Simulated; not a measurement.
# Sb on the P site in BP: levels by LDA and G0W0

Where do the states of Sb on the P site in BP lie, and how far does G0W0 move them?

Main program and level: unnamed code; LDA, HSE06 and G0W0 in a supercell, plane waves, PAW.

### 1. Starting point

The cell holds 32 atoms: 16 B, 1 Sb and 15 P. Its edges and angles: a = 7.860 Å, b = 7.860 Å, c = 7.860 Å, α = 109.5°, β = 109.5°, γ = 109.5°. It derives from BP. Nearest the centre at fractional (0.000, 0.250, 0.000): Sb17 at 0.00 Å, B16 at 2.16 Å, B1 at 2.16 Å, B5 at 2.16 Å, B2 at 2.16 Å, P26 at 3.25 Å, P20 at 3.25 Å, P21 at 3.25 Å.

The structure was relaxed with LDA (ions only). The runs that relaxed it are not among those shown. Spin-orbit coupling is left out unless a step names it.

### 2. The perfect supercell: LDA

This step: DFT, LDA, plane waves, PAW; PAW set soft_1.

Input file input.yaml:

```yaml
crystal:
  lattice:
    - [-4.538, 4.538, -4.538]
    - [4.538, 4.538, 4.538]
    - [4.538, -4.538, -4.538]
  atoms:
    - { symbol: B, position: [0.0, 0.0, 0.0] }
    - { symbol: B, position: [0.25, 0.5, 0.25] }
    - { symbol: B, position: [0.5, 0.0, 0.5] }
    - { symbol: B, position: [0.75, 0.5, 0.75] }
    - { symbol: B, position: [0.75, 0.25, 0.0] }
    - { symbol: B, position: [0.0, 0.75, 0.25] }
    - { symbol: B, position: [0.25, 0.25, 0.5] }
    - { symbol: B, position: [0.5, 0.75, 0.75] }
    - { symbol: B, position: [0.5, 0.5, 0.0] }
    - { symbol: B, position: [0.75, 0.0, 0.25] }
    - { symbol: B, position: [0.0, 0.5, 0.5] }
    - { symbol: B, position: [0.25, 0.0, 0.75] }
    - { symbol: B, position: [0.25, 0.75, 0.0] }
    - { symbol: B, position: [0.5, 0.25, 0.25] }
    - { symbol: B, position: [0.75, 0.75, 0.5] }
    - { symbol: B, position: [0.0, 0.25, 0.75] }
    - { symbol: P, position: [0.0, 0.25, 0.0] }
    - { symbol: P, position: [0.25, 0.75, 0.25] }
    - { symbol: P, position: [0.5, 0.25, 0.5] }
    - { symbol: P, position: [0.75, 0.75, 0.75] }
    - { symbol: P, position: [0.75, 0.5, 0.0] }
    - { symbol: P, position: [0.0, 0.0, 0.25] }
    - { symbol: P, position: [0.25, 0.5, 0.5] }
    - { symbol: P, position: [0.5, 0.0, 0.75] }
    - { symbol: P, position: [0.5, 0.75, 0.0] }
    - { symbol: P, position: [0.75, 0.25, 0.25] }
    - { symbol: P, position: [0.0, 0.75, 0.5] }
    - { symbol: P, position: [0.25, 0.25, 0.75] }
    - { symbol: P, position: [0.25, 0.0, 0.0] }
    - { symbol: P, position: [0.5, 0.5, 0.25] }
    - { symbol: P, position: [0.75, 0.0, 0.5] }
    - { symbol: P, position: [0.0, 0.5, 0.75] }
kpoints:
  mp_grid: { grid: [2, 2, 2] }
hamiltonian:
  xc: lda
  pseudopotentials: { kind: paw, paw: { folder: soft_1 }, xc_functional: pbe }
scf:
  occupations: { method: fixed }
  n_extra_bands: 11
output:
  eigenvalues: true
```

The run is started by

```
dft run input.yaml --threads 4 --pin off --max-ram 17510MiB --backend cpu --events-out ev --progress --plain --runs-dir out
```

Numbers of over 12 decimals in the logs are rounded to 6 here.

The log of the run:

```text
scf.n_extra_bands = 11 over 64 filled bands (N_el = 128.0): the run solves 75 bands
Engine: dft, aarch64-unknown-linux-gnu
Pseudopotentials: kind: paw
Pseudopotential: B, paw, valence charge 3, recommended cutoff 420 eV (normal), soft_1/B.paw
Pseudopotential: P, paw, valence charge 5, recommended cutoff 420 eV (normal), soft_1/P.paw
Functional definition: SPW92
  exchange = slater_x
  correlation = pw_c
[...]
E_core_change = 2.610974  (= ΣΔE_core)
  E_smearing   = -0.000000  (= −TS)
  E_closure    = 0.000000  (closes the sum)
  Σ components = -14025.928147   (vs F -14025.928147, Δ=0.00e0)
--- Band table (eV) ---
  k-point 0: bands = [... 60 lower, 7.1099, 9.0366, 9.0366, 9.0366, 10.3366, 10.3366, 10.3366, 10.5813, ... 7 higher]
  k-point 1: bands = [... 60 lower, 6.7516, 6.7516, 8.6007, 8.6007, 11.1145, 11.1145, 11.9137, 11.9137, ... 7 higher]
  k-point 2: bands = [... 60 lower, 7.2883, 7.2883, 7.2883, 7.2883, 10.7961, 10.7961, 10.7961, 10.7961, ... 7 higher]
[key lines of the parts left out:]
SCF converged after 7 iterations
Free energy (F): -14025.928147 eV
Fermi energy:    9.036637 eV
```

Run time: 1.8 s. Hardware: 4 threads of Arm Neoverse V1, shared host; peak memory 0.71 GiB; 6.1 s of CPU time.

This step gave:

* gap: 1.300 eV
* valence top at: k = Γ
* conduction bottom at: k = Γ
* least direct gap: 1.300 eV

In a supercell the zone is folded, so edges from different points of the primitive zone can meet at one k.

### 3. The perfect supercell: G0W0

Now the one-shot GW correction: screening in the RPA, then the self-energy of the levels asked for. This step takes PAW set soft_1 files.

This step: G0W0 on LDA, plane waves, PAW; PAW set soft_1.

input.yaml, as its differences from that of step 2:

```diff
@@ -45,4 +45,6 @@
   occupations: { method: fixed }
-  n_extra_bands: 11
-output:
-  eigenvalues: true
+gw:
+  n_empty_bands: 394
+  ecut_chi: 85.0
+  qp_bands: [v5, c5]
+  screening: { model: contour_deformation }
```

The log of the run:

```text
[...]
Crystal: 32 atoms, lattice volume = 373.812 Å³
Basis set: ecut = 420 eV, 7395 PW (Γ)
Bands: 96, of which v1, the nominal top of the filled ones, is band 64 counted from 1 (63 counted from 0)
Symmetry: 384 space group operations
[...]
k-points: 3 of 8
[...]
0    67     10.3366    -7.2943    -3.9204   -11.8854  0.8020    11.0107    11.0073  root
[...]
2    66     10.7961    -8.0165    -3.8888   -12.7122  0.7994    11.6080    11.6030  root
     2    67     10.7961    -8.0165    -3.8888   -12.7122  0.7994    11.6080    11.6030  root
     2    68     10.7961    -8.0165    -3.8888   -12.7122  0.7994    11.6080    11.6030  root
     2    69     10.7961    -8.0165    -3.8888   -12.7122  0.7994    11.6080    11.6030  root
[key lines of the parts left out:]
SCF converged after 7 iterations
Free energy (F): -14025.928147 eV
Fermi energy:    9.036625 eV
```

Run time: 84 s. Hardware: 4 threads; peak memory 2.5 GiB.

This step gave:

| Quantity | Value |
| --- | --- |
| bands summed | 458 |
| RPA ε∞ on this mesh (eigenvalues) | 9.473, 9.473, 9.473 |
| plane waves in the screening matrix | 675 |
| G0W0 gap on the mesh | 1.817 eV |
| k of the valence top | 0, 0, 0 |
| k of the conduction bottom | 0, 0, 0 |
| starting gap on the mesh | 1.300 eV |
| least direct G0W0 gap on the computed points | 1.817 eV |

The gap on the mesh goes from 1.30 eV to 1.82 eV, a correction of +0.52 eV. Between the two edge states, bare exchange in place of the xc potential would open the gap by 6.06 eV, and correlation takes back 5.55 eV.

### 4. The perfect supercell: HSE06

The screened hybrid is the usual rung above semilocal functionals: a quarter of exact exchange, cut off beyond a few ångström.

This step: DFT, HSE06, plane waves, PAW; PAW set soft_1.

input.yaml, as its differences from that of step 3:

```diff
@@ -41,10 +41,8 @@
 hamiltonian:
-  xc: lda
-  pseudopotentials: { kind: paw, paw: { folder: soft_1 }, xc_functional: pbe }
+  xc: hse06
+  pseudopotentials: { kind: paw, paw: { folder: soft_1 } }
 scf:
   occupations: { method: fixed }
-gw:
-  n_empty_bands: 394
-  ecut_chi: 85.0
-  qp_bands: [v5, c5]
-  screening: { model: contour_deformation }
+  n_extra_bands: 7
+output:
+  eigenvalues: true
```

The log of the run:

```text
[...]
davidson cushion auto → on  (no smearing: the cushion is to keep the highest requested band from converging to the state above it; pin scf.eigensolver.cushion to override)
Crystal: 32 atoms, lattice volume = 373.812 Å³
Basis set: ecut = 420 eV, 7395 PW (Γ)
Bands: 71, of which v1, the nominal top of the filled ones, is band 64 counted from 1 (63 counted from 0)
Symmetry: 384 space group operations
[...]
k-points: 3 of 8
[...]
Free energy (F): -14610.087008 eV
Frozen-core exchange: fock
[...]
Internal energy: -14610.087008 eV  (E = F + TS)
E sigma→0 (E₀):  -14610.087008 eV
Fermi energy:    8.825908 eV
[...]
--- Band table (eV) ---
  k-point 0: bands = [... 60 lower, 6.7120, 8.8259, 8.8259, 8.8259, 10.8915, 10.8915, 10.8915, 11.2355, ... 3 higher]
  k-point 1: bands = [... 60 lower, 6.3836, 6.3836, 8.3457, 8.3457, 11.7617, 11.7617, 12.6093, 12.6093, ... 3 higher]
  k-point 2: bands = [... 60 lower, 6.8976, 6.8976, 6.8976, 6.8976, 11.4251, 11.4251, 11.4251, 11.4251, ... 3 higher]
```

Wall time 28 s (4 threads); peak memory 2.5 GiB; 1.7 min of CPU time.

Numbers from this step:

```yaml
gap: 2.066 eV
valence_top_at: k = Γ
conduction_bottom_at: k = Γ
least_direct_gap: 2.066 eV
```

The gap stands +0.77 eV against LDA.

### 5. Is the closed shell lowest? The triplet at this geometry

This step: DFT, LDA, plane waves, PAW; PAW set soft_1.

Input file input.yaml:

```yaml
crystal:
  lattice:
    - [-4.538, 4.538, -4.538]
    - [4.538, 4.538, 4.538]
    - [4.538, -4.538, -4.538]
  atoms:
    - { symbol: B, position: [0.0, -0.0247717406, 0.0] }
    - { symbol: B, position: [0.2747717406, 0.5247717406, 0.2747717406] }
    - { symbol: B, position: [0.5019879638, 0.0040662996, 0.5019879638] }
    - { symbol: B, position: [0.7479216642, 0.4959337004, 0.7479216642] }
    - { symbol: B, position: [0.7252282594, 0.25, 0.0] }
    - { symbol: B, position: [0.0, 0.7480120362, 0.2520783358] }
    - { symbol: B, position: [0.2520783358, 0.25, 0.4980120362] }
    - { symbol: B, position: [0.5019879638, 0.7519879638, 0.7540662996] }
    - { symbol: B, position: [0.4980120362, 0.5020783358, 0.0] }
    - { symbol: B, position: [0.7479216642, -0.0020783358, 0.2459337004] }
    - { symbol: B, position: [0.0, 0.5020783358, 0.4980120362] }
    - { symbol: B, position: [0.2459337004, -0.0020783358, 0.7479216642] }
    - { symbol: B, position: [0.2520783358, 0.7480120362, 0.0] }
    - { symbol: B, position: [0.4980120362, 0.25, 0.2520783358] }
    - { symbol: B, position: [0.7540662996, 0.7519879638, 0.5019879638] }
    - { symbol: B, position: [0.0, 0.25, 0.7252282594] }
    - { symbol: Sb, position: [0.0, 0.25, 0.0] }
    - { symbol: P, position: [0.254593036, 0.7559834307, 0.254593036] }
    - { symbol: P, position: [0.5, 0.25, 0.5] }
    - { symbol: P, position: [0.7486096053, 0.7440165693, 0.7486096053] }
    - { symbol: P, position: [0.745406964, 0.5013903947, 0.0] }
    - { symbol: P, position: [0.0, -0.004593036, 0.2513903947] }
    - { symbol: P, position: [0.254593036, 0.504593036, 0.5059834307] }
    - { symbol: P, position: [0.4940165693, -0.0013903947, 0.7486096053] }
    - { symbol: P, position: [0.5, 0.75, 0.0] }
    - { symbol: P, position: [0.745406964, 0.25, 0.2513903947] }
    - { symbol: P, position: [0.0, 0.75, 0.5] }
    - { symbol: P, position: [0.2513903947, 0.25, 0.745406964] }
    - { symbol: P, position: [0.2513903947, -0.004593036, 0.0] }
    - { symbol: P, position: [0.5059834307, 0.504593036, 0.254593036] }
    - { symbol: P, position: [0.7486096053, -0.0013903947, 0.4940165693] }
    - { symbol: P, position: [0.0, 0.5013903947, 0.745406964] }
kpoints:
  mp_grid: { grid: [2, 2, 2] }
hamiltonian:
  xc: lda
  pseudopotentials: { kind: paw, paw: { folder: soft_1 }, xc_functional: pbe }
scf:
  occupations: { method: fermi_dirac, width: 0.01 }
  n_extra_bands: 14
output:
  eigenvalues: true
magnetization:
  spin_polarized: true
  initial_magnetization: 2.0
  spin_locking: { lock_magnetization: hard }
```

The log of the run:

```text
Warning: the band count 84 (scf.n_extra_bands) hosts the net moment |M| = 2.0000 μB (N_el = 138) but caps the reachable moment at 2·n_bands − N_el = 30.0000 μB, below the 102 bands that the automatic rule leaves for it — a moment growing past the seed, or the majority channel's smearing tail, pins there with fewer empty majority states than that count leaves; raise or omit scf.n_extra_bands unless the cap is intended
[...]
k-point 0 ↑: bands = [... 65 lower, 7.9974, 9.5627, 9.5627, 9.5627, 10.7848, 10.7848, 10.7848, 10.9594, ... 11 higher]
  k-point 1 ↑: bands = [... 65 lower, 7.6268, 7.8392, 8.9909, 9.2366, 11.4656, 11.6694, 12.2490, 12.3934, ... 11 higher]
  k-point 2 ↑: bands = [... 65 lower, 7.6890, 8.2008, 8.2008, 8.2008, 11.1603, 11.1603, 11.3352, 11.3352, ... 11 higher]
  k-point 2 ↓: bands = [... 65 lower, 7.7658, 8.2896, 8.2896, 8.2896, 11.2397, 11.2397, 11.4049, 11.4049, ... 11 higher]
[key lines of the parts left out:]
SCF converged after 8 iterations
Magnetization: 2.0000 μB (70.0000 up, 68.0000 down)
Free energy (F): -19632.043645 eV
Fermi energy:    10.278024 (↑ 11.245693, ↓ 9.310356) eV
```

Run time: 3.6 s. Hardware: 4 threads; peak memory 0.9 GiB; 13 s of CPU time.

### 6. The defect cell: LDA

input.yaml, as its differences from that of step 5:

```diff
@@ -44,9 +44,17 @@
 scf:
-  occupations: { method: fermi_dirac, width: 0.01 }
-  n_extra_bands: 14
+  occupations: { method: fixed }
+  n_extra_bands: 11
 output:
   eigenvalues: true
-magnetization:
-  spin_polarized: true
-  initial_magnetization: 2.0
-  spin_locking: { lock_magnetization: hard }
+  band_densities:
+    - { bands: [v5, v5] }
+    - { bands: [v4, v4] }
+    - { bands: [v3, v3] }
+    - { bands: [v2, v2] }
+    - { bands: [v1, v1] }
+    - { bands: [c1, c1] }
+    - { bands: [c2, c2] }
+    - { bands: [c3, c3] }
+    - { bands: [c4, c4] }
+    - { bands: [c5, c5] }
+  volumetric_format: npy
```

The log of the run:

```text
[...]
Crystal: 32 atoms, lattice volume = 373.812 Å³
Basis set: ecut = 420 eV, 7395 PW (Γ)
Bands: 80, of which v1, the nominal top of the filled ones, is band 69 counted from 1 (68 counted from 0)
Symmetry: 24 space group operations
[...]
k-points: 3 of 8
[...]
SCF iter   1: F=—  HF=-19647.053520 eV  |F-HF|=—  |Δ(HF+E_count)|=         —  Δρ=9.40e-2  dr2=3.81e1  ethr=3.10e-3  ⟨swp⟩=5.3  Hψ=986  notcnv=0  defer=22
[...]
SCF iter   8: F=-19633.594274 eV  HF=-19633.594274 eV  |F-HF|=2.43e-9  |Δ(HF+E_count)|=   1.33e-8  Δρ=1.51e-6  dr2=1.02e-8  ethr=7.25e-11  ⟨swp⟩=21.7  Hψ=1457  notcnv=0
SCF 1 converged in 8 iterations: F = -19633.594274 eV  dr2 = 1.02e-8
[...]
SCF converged after 8 iterations
Free energy (F): -19633.594274 eV
[...]
Internal energy: -19633.594274 eV  (E = F + TS)
E sigma→0 (E₀):  -19633.594274 eV
Fermi energy:    9.650976 eV
[...]
--- Band table (eV) ---
  k-point 0: bands = [... 65 lower, 8.0902, 9.6510, 9.6510, 9.6510, 10.8314, 10.8314, 10.8314, 11.0098, ... 7 higher]
  k-point 1: bands = [... 65 lower, 7.7477, 7.9576, 9.0503, 9.3384, 11.5031, 11.7286, 12.3042, 12.4431, ... 7 higher]
  k-point 2: bands = [... 65 lower, 7.7557, 8.3133, 8.3133, 8.3133, 11.2073, 11.2073, 11.3868, 11.3868, ... 7 higher]
--- Band densities, each state counted as filled ---
  window                                       electrons  max residual (eV)  cut levels
  bands: [v5, v5]                               2.000000             1.4e-5           2
  bands: [v4, v4]                               2.000000             1.4e-5           2
  bands: [v3, v3]                               2.000000             1.8e-5           2
  bands: [v2, v2]                               2.000000             1.8e-5           2
  bands: [v1, v1]                               2.000000             2.2e-5           2
  bands: [c1, c1]                               2.000000             3.2e-4           2
  bands: [c2, c2]                               2.000000             3.2e-4           2
  bands: [c3, c3]                               2.000000             3.2e-4           2
  bands: [c4, c4]                               2.000000             1.4e-6           1
  bands: [c5, c5]                               2.000000             7.7e-7           2
```

Run time: 6.5 s. Hardware: 4 threads; peak memory 0.86 GiB; 25 s of CPU time.

Numbers from this step:

* highest filled to lowest empty level: 1.180 eV
* highest filled level at: k = Γ
* lowest empty level at: k = Γ
* least direct gap: 1.180 eV

Levels on the run's own zero; densities are means over the k mesh. Frontier bands, by row:

```
band  lowest (eV)  highest (eV)  share of its density within 3 A of the centre  share of the cell's volume  participation ratio
  v5        7.377          8.09                                         0.3311                      0.3022                0.532
  v4        7.748          8.09                                         0.5026                      0.3022               0.3377
  v3        7.958         9.651                                         0.4911                      0.3022               0.3151
  v2        8.313         9.651                                         0.2393                      0.3022               0.4643
  v1        8.313         9.651                                         0.3859                      0.3022               0.4034
  c1        10.83          11.5                                         0.2161                      0.3022               0.8278
  c2        10.83         11.73                                          0.362                      0.3022               0.8278
  c3        10.83          12.3                                         0.2896                      0.3022               0.7437
  c4        11.01         12.44                                         0.2557                      0.3022                 0.78
  c5        11.15         12.48                                         0.2683                      0.3022               0.8032
```

Band density in the ac plane at fractional y = 0.250, through the centre, with atoms of B and Sb and P within 0.45 Å of it.

Ten even steps from '_' (-0.39 × 1e-2 Å⁻³) to '@' (2.37 × 1e-2 Å⁻³), each cell a mean:
```
..----::..................--++##**++====--..
====--::::::::............--++**++------==--
====--------::::..........::------::::----==
++++++++**==::..............::::......::--==
**##%%@@%%==..::::....................::--++
++@@@@%%++::--==--....................--++**
**##**==::++@@##--..................::--**##
==--::::==%%@@**--::..::::::::......::--++++
::::..::++%%%%++--::::------::........::----
......--**%%##++====----==--::..............
....::==****++******--..----::..............
....::==##********++------::................
..::::==++++========++**==::::..............
..::::------::::::==****==--------::........
......::::......::==****++++**##==::..::....
................::==**++##%%@@@@--..::::::..
................--++****%%%%%%++::====--::..
..::..........::--++##****++==::++%%**--::..
----::::......::--======--::::==%%@@++--::::
====--::........::::::::....::**@@%%++------
::--==--::......::::......::--##@@##++====--
__::==--..................::==**++**++====..
```
Columns run along a (7.9 Å), rows up along c (7.9 Å). Atoms in or near the plane, at fractional coordinates: B at (0.73, 0.00), B at (0.25, 0.50), B at (0.50, 0.25), B at (0.00, 0.73), Sb at (0.00, 0.00), P at (0.50, 0.50), P at (0.75, 0.25), P at (0.25, 0.75).

Band density in the ac plane at fractional y = 0.250, through the centre, with atoms of B and Sb and P within 0.45 Å of it.

Values in Å⁻³, 12 rows by 16 columns, each cell a mean:
```
0.030 0.025 0.014 0.003 0.001 0.001 0.001 0.000 0.002 0.010 0.025 0.016 0.046 0.050 0.026 0.026
0.059 0.033 0.007 0.002 0.004 0.005 0.002 0.000 0.001 0.005 0.005 0.003 0.009 0.015 0.025 0.043
0.062 0.019 0.010 0.008 0.003 0.004 0.002 0.001 0.001 0.001 0.001 0.001 0.002 0.005 0.019 0.055
0.034 0.021 0.016 0.006 0.009 0.009 0.004 0.002 0.002 0.002 0.002 0.001 0.001 0.001 0.006 0.022
0.018 0.008 0.003 0.007 0.019 0.014 0.005 0.003 0.005 0.008 0.005 0.002 0.001 0.002 0.009 0.020
0.002 0.001 0.002 0.009 0.015 0.010 0.005 0.002 0.004 0.007 0.004 0.001 0.001 0.001 0.003 0.003
0.000 0.001 0.004 0.009 0.006 0.005 0.009 0.008 0.003 0.003 0.003 0.002 0.001 0.001 0.001 0.000
0.000 0.001 0.003 0.003 0.002 0.003 0.006 0.007 0.006 0.009 0.009 0.006 0.003 0.004 0.002 0.001
0.001 0.001 0.001 0.001 0.001 0.002 0.004 0.006 0.012 0.022 0.016 0.008 0.003 0.006 0.002 0.001
0.009 0.010 0.008 0.004 0.001 0.002 0.005 0.008 0.008 0.008 0.006 0.009 0.010 0.004 0.002 0.005
0.021 0.020 0.019 0.007 0.001 0.001 0.003 0.002 0.001 0.002 0.010 0.019 0.012 0.015 0.020 0.021
0.046 0.022 0.020 0.007 0.001 0.001 0.001 0.000 0.001 0.007 0.028 0.029 0.049 0.065 0.040 0.029
```
Columns run along a (7.9 Å), rows up along c (7.9 Å). Atoms in or near the plane, at fractional coordinates: B at (0.73, 0.00), B at (0.25, 0.50), B at (0.50, 0.25), B at (0.00, 0.73), Sb at (0.00, 0.00), P at (0.50, 0.50), P at (0.75, 0.25), P at (0.25, 0.75).

The triplet lies +1.55 eV from this closed shell.

(Part 1 of 2 ends here.)

[Paths, hosts, dates, memory and timing lines, banners, echoed tables and standing remarks are left out of the program output.]

[Logs are printed without paths, hosts, clocks, repeated set-up lines and the standing remarks that a program may print on its own settings, such as how far it seeks lower states.]

[Runs of the session that timed out or met a known fault of the program may be left out.]

[Cells called generated may have been cut or substituted from an entry of the Crystallography Open Database or the Materials Project.]

[Hosts, paths, dates, database ids (printed as entryN), source tags and the programs' standing remarks are cut or masked in the printed files.]
